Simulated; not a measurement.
# Magnetic state of BaFeO3 from several starts, part 2 of 2

Wanted: the moments of BaFeO3 and the energy of each order that was tried.

Plane-wave spin-polarised DFT; first run at PBEsol with U = 4.5 eV on Fe d; each input names its own settings.

So far, largest site moment (μB): step 2 (start 1: ferro +) 3.62; step 3 (order 2, typed as antiferro q=(1/2,1/2,1/2) +−) 3.63.

The database entry behind the starting cell differs from later determinations by our own check (an axis about 1.3 % long against later determinations), so it need not match the best structure at ambient conditions.

## (4) Start 3: antiferro q=(0,1/2,1/2) +−

Level of this step: PBEsol with U = 4.5 eV on Fe d; plane-wave spin-polarised DFT, collinear, PAW, self-consistent single point; PAW set soft_1.

A self-consistent run from these starting moments shows which magnetic state they lead to.

To compare like with like, the orbital state of the lowest run so far is carried over.

The cell is doubled to 10 atoms to hold this order.

This run holds the same structure in another cell (a 8.040 → 4.020 Å, b 5.685 → 8.040 Å, α 60.0 → 45.0°, β 45.0 → 90.0°, γ 45.0 → 90.0°).

input.yaml reads:

```yaml
crystal:
  lattice:
    - [4.02, 0.0, 0.0]
    - [0.0, 8.04, 0.0]
    - [0.0, 4.02, 4.02]
  atoms:
    - { symbol: Ba, position: [0.0, 0.0, 0.0] }
    - { symbol: Ba, position: [0.0, 0.5, 0.0] }
    - { symbol: Fe, position: [0.5, 0.0, 0.5], spin: 4.0 }
    - { symbol: Fe, position: [0.5, 0.5, 0.5], spin: -4.0 }
    - { symbol: O, position: [0.5, 0.25, 0.0] }
    - { symbol: O, position: [0.5, 0.75, 0.0] }
    - { symbol: O, position: [0.0, 0.0, 0.5] }
    - { symbol: O, position: [0.0, 0.5, 0.5] }
    - { symbol: O, position: [0.5, 0.75, 0.5] }
    - { symbol: O, position: [0.5, 0.25, 0.5] }
magnetization:
  spin_polarized: true
kpoints:
  mp_grid: { grid: [8, 4, 8] }
hamiltonian:
  xc: pbesol
  hubbard:
    occupation_matrices:
      a1_more:
        matrix:
          - [0.9177, 0.0, 0.0, 0.0, 0.0]
          - [0.0, 0.9976, 0.0, 0.0, 0.0]
          - [0.0, 0.0, 0.9976, 0.0, 0.0]
          - [0.0, 0.0, 0.0, 0.9177, 0.0]
          - [0.0, 0.0, 0.0, 0.0, 0.9976]
      a1_less:
        matrix:
          - [0.27, 0.0, 0.0, 0.0, 0.0]
          - [0.0, 0.1628, 0.0, 0.0, 0.0]
          - [0.0, 0.0, 0.1628, 0.0, 0.0]
          - [0.0, 0.0, 0.0, 0.27, 0.0]
          - [0.0, 0.0, 0.0, 0.0, 0.1628]
    sites:
      - { site: 2, l: d, u_eff: 4.5, starting_ns: [{ spin: up, occupation_matrix: a1_more }, { spin: down, occupation_matrix: a1_less }] }
      - { site: 3, l: d, u_eff: 4.5, starting_ns: [{ spin: up, occupation_matrix: a1_less }, { spin: down, occupation_matrix: a1_more }] }
  pseudopotentials: { kind: paw, paw: { folder: soft_1 }, xc_functional: pbe }
scf:
  occupations: { method: fermi_dirac, width: 0.05 }
  lower_state_search: "off"
checkpoint:
  write: ground.run
  compress: false
  write_wavefunctions: false
  write_every: 100000
```

Launch:

```
$ dft run input.yaml --threads 4 --pin off --max-ram 8192MiB --backend cpu --events-out ev --progress --plain --runs-dir out
```

Numbers of over 12 decimals in the logs are rounded to 6 here.

Log:

```text
[...]
Crystal: 10 atoms, lattice volume = 129.930 Å³
Basis set: ecut = 420 eV, 2569 PW (Γ)
Bands: 58, of which v1, the nominal top of the filled ones, is band 44 counted from 1 (43 counted from 0)
Symmetry: 16 space group operations
[...]
k-points: 45 of 256
[...]
Starting moments: Σ|m| = 8 μB on 2 of 10 sites
[...]
Free energy (F): -23987.178238 eV
[...]
Internal energy: -23987.127826 eV  (E = F + TS)
E sigma→0 (E₀):  -23987.153032 eV
Entropy (-TS):   -0.050412 eV (-5.041 meV/atom)
Fermi energy:    9.598964 eV
[...]
--- Specified on-site occupations, and those of the state reported ---
  electrons in the specified blocks: 11.7132 specified, 11.7645 found
[...]
Occupation matrices written to <dir>
[key lines of the parts left out:]
SCF converged after 18 iterations
Magnetization: 0.0000 μB (44.0000 up, 44.0000 down)
```

Run time: 9.4 s. Hardware: 4 threads of Arm Neoverse V2, shared host; peak memory 0.87 GiB; 36 s of CPU time.

Site moment by atom:

| atom | site moment (μB) |
| --- | --- |
| Ba1 | 0.00 |
| Ba2 | 0.00 |
| Fe3 | 3.60 |
| Fe4 | -3.60 |
| O5 | 0.00 |
| O6 | 0.00 |
| O7 | 0.08 |
| O8 | -0.08 |
| O9 | 0.00 |
| O10 | 0.00 |

The run ends antiferromagnetic, with moments up to 3.60 μB, 22.1 meV an atom above the first run in free energy.

## (5) Start 4: antiferro q=(0,0,1/2) +−

The shells start from the occupation matrices of the lowest run so far, in the hope that the orders share one orbital state.

This order needs a doubled cell of 10 atoms.

This run holds the same structure in another cell (b 8.040 → 4.020 Å, c 5.685 → 8.040 Å, α 45.0 → 90.0°).

input.yaml, the sections that differ from step 4:

```yaml
crystal:
  lattice:
    - [4.02, 0.0, 0.0]
    - [0.0, 4.02, 0.0]
    - [0.0, 0.0, 8.04]
  atoms:
    - { symbol: Ba, position: [0.0, 0.0, 0.0] }
    - { symbol: Ba, position: [0.0, 0.0, 0.5] }
    - { symbol: Fe, position: [0.5, 0.5, 0.25], spin: 4.0 }
    - { symbol: Fe, position: [0.5, 0.5, 0.75], spin: -4.0 }
    - { symbol: O, position: [0.5, 0.5, 0.0] }
    - { symbol: O, position: [0.5, 0.5, 0.5] }
    - { symbol: O, position: [0.0, 0.5, 0.25] }
    - { symbol: O, position: [0.0, 0.5, 0.75] }
    - { symbol: O, position: [0.5, 0.0, 0.25] }
    - { symbol: O, position: [0.5, 0.0, 0.75] }
kpoints:
  mp_grid: { grid: [8, 8, 4] }
# magnetization, hamiltonian, scf, checkpoint: as in step 4
```

Log:

```text
[...]
Crystal: 10 atoms, lattice volume = 129.930 Å³
Basis set: ecut = 420 eV, 2547 PW (Γ)
Bands: 58, of which v1, the nominal top of the filled ones, is band 44 counted from 1 (43 counted from 0)
Symmetry: 16 space group operations
[...]
k-points: 45 of 256
[...]
Starting moments: Σ|m| = 8 μB on 2 of 10 sites
[...]
Free energy (F): -23987.275605 eV
[...]
Internal energy: -23987.235784 eV  (E = F + TS)
E sigma→0 (E₀):  -23987.255694 eV
Entropy (-TS):   -0.039821 eV (-3.982 meV/atom)
Fermi energy:    9.647173 eV
[...]
--- Specified on-site occupations, and those of the state reported ---
  electrons in the specified blocks: 11.7132 specified, 11.7463 found
[...]
Occupation matrices written to <dir>
[key lines of the parts left out:]
SCF converged after 19 iterations
Magnetization: 0.0000 μB (44.0000 up, 44.0000 down)
```

Elapsed: 10 s, on 4 threads; peak memory 0.86 GiB.

The run ends antiferromagnetic, with moments up to 3.60 μB, 12.4 meV an atom above the first run in free energy.

## (6) Ranking

Lowest of the starts tried; no proof of the ground state. Ranking, by row:

```csv
typed order,final state,order kept,energy over the lowest (meV an atom),energy (meV a magnetic atom),largest moment (μB),net moment (μB a cell),atoms
ferro +,ferromagnetic,yes,0,0,3.621,4.172,5
"antiferro q=(0,0,1/2) +-",antiferromagnetic,yes,12.35,61.76,3.6,0,10
"antiferro q=(0,1/2,1/2) +-",antiferromagnetic,yes,22.09,110.4,3.601,0,10
"antiferro q=(1/2,1/2,1/2) +-",antiferromagnetic,yes,36.76,183.8,3.63,0,10
```

## (7) Do the couplings give these energies?

Couplings from a run on the lowest state (constrained moments), the nearest shells, then any above a tenth of the largest J:

| pair | distance (Å) | mean J (meV) | range within the shell (meV) |
| --- | --- | --- | --- |
| Fe–Fe | 4.02 | 16.7 | 0 |
| Fe–Fe | 5.69 | -0.778 | 0 |
| Fe–Fe | 6.96 | 0.0513 | 0 |
| Fe–Fe | 8.04 | 1.57 | 0 |
| Fe–Fe | 8.99 | -0.0761 | 0 |

With E = −Σ J e·e over ordered pairs, summed pair by pair out to 9.85 Å, the orders cost (meV a magnetic atom):

```
                 typed order  self-consistent  from the couplings
                     ferro +              0.0                 0.0
    antiferro q=(0,0,1/2) +-             61.8                54.5
  antiferro q=(0,1/2,1/2) +-            110.4               119.3
antiferro q=(1/2,1/2,1/2) +-            183.8               197.4
```

## (8) Results

```
lowest state found                : ferromagnetic (typed ferro +)
largest site moment in that state : 3.62 μB
net moment a cell in that state   : 4.17 μB
next state                        : antiferromagnetic, 61.8 meV a magnetic atom higher
```

**Reading.** Of the runs that finished, the ferromagnetic state from the start «ferro +» lies lowest, with moments up to 3.62 μB, 62 meV a magnetic atom below the next, an antiferromagnetic state. The moments on Fe change by no more than 1 % between the orders, so they keep their size. The couplings rank the orders as the self-consistent runs do; the largest miss is 13.6 meV, on an order at 184 meV.

To bear in mind: Only free energies at a smearing of 0.05 eV are compared; with states at the Fermi level the differences shift at zero width. Only 4 distinct collinear end states were compared; further patterns, canted and longer-period orders are not in the ranking. The cell is a database entry; whether it is the phase that this substance takes at low temperature was not checked, so the results belong to this structure alone. This state has no gap, for one spin at least. Whether the real crystal is a metal was not checked: correlation or a distortion that this level or cell lacks can open a gap in such compounds, and a U can create order in a metal.

[Logs and program files are shortened in this print: banners, set-up blocks, solver, clock and traceback lines can be left out without a mark of their own.]

[Logs are printed without paths, hosts, clocks, repeated set-up lines and the standing remarks that a program may print on its own settings, such as how far it seeks lower states.]

[Hosts, paths, dates, database ids (printed as entryN), source tags and the programs' standing remarks are cut or masked in the printed files.]

[Where a cell is said to come from a database of computed structures, the database is the Materials Project.]
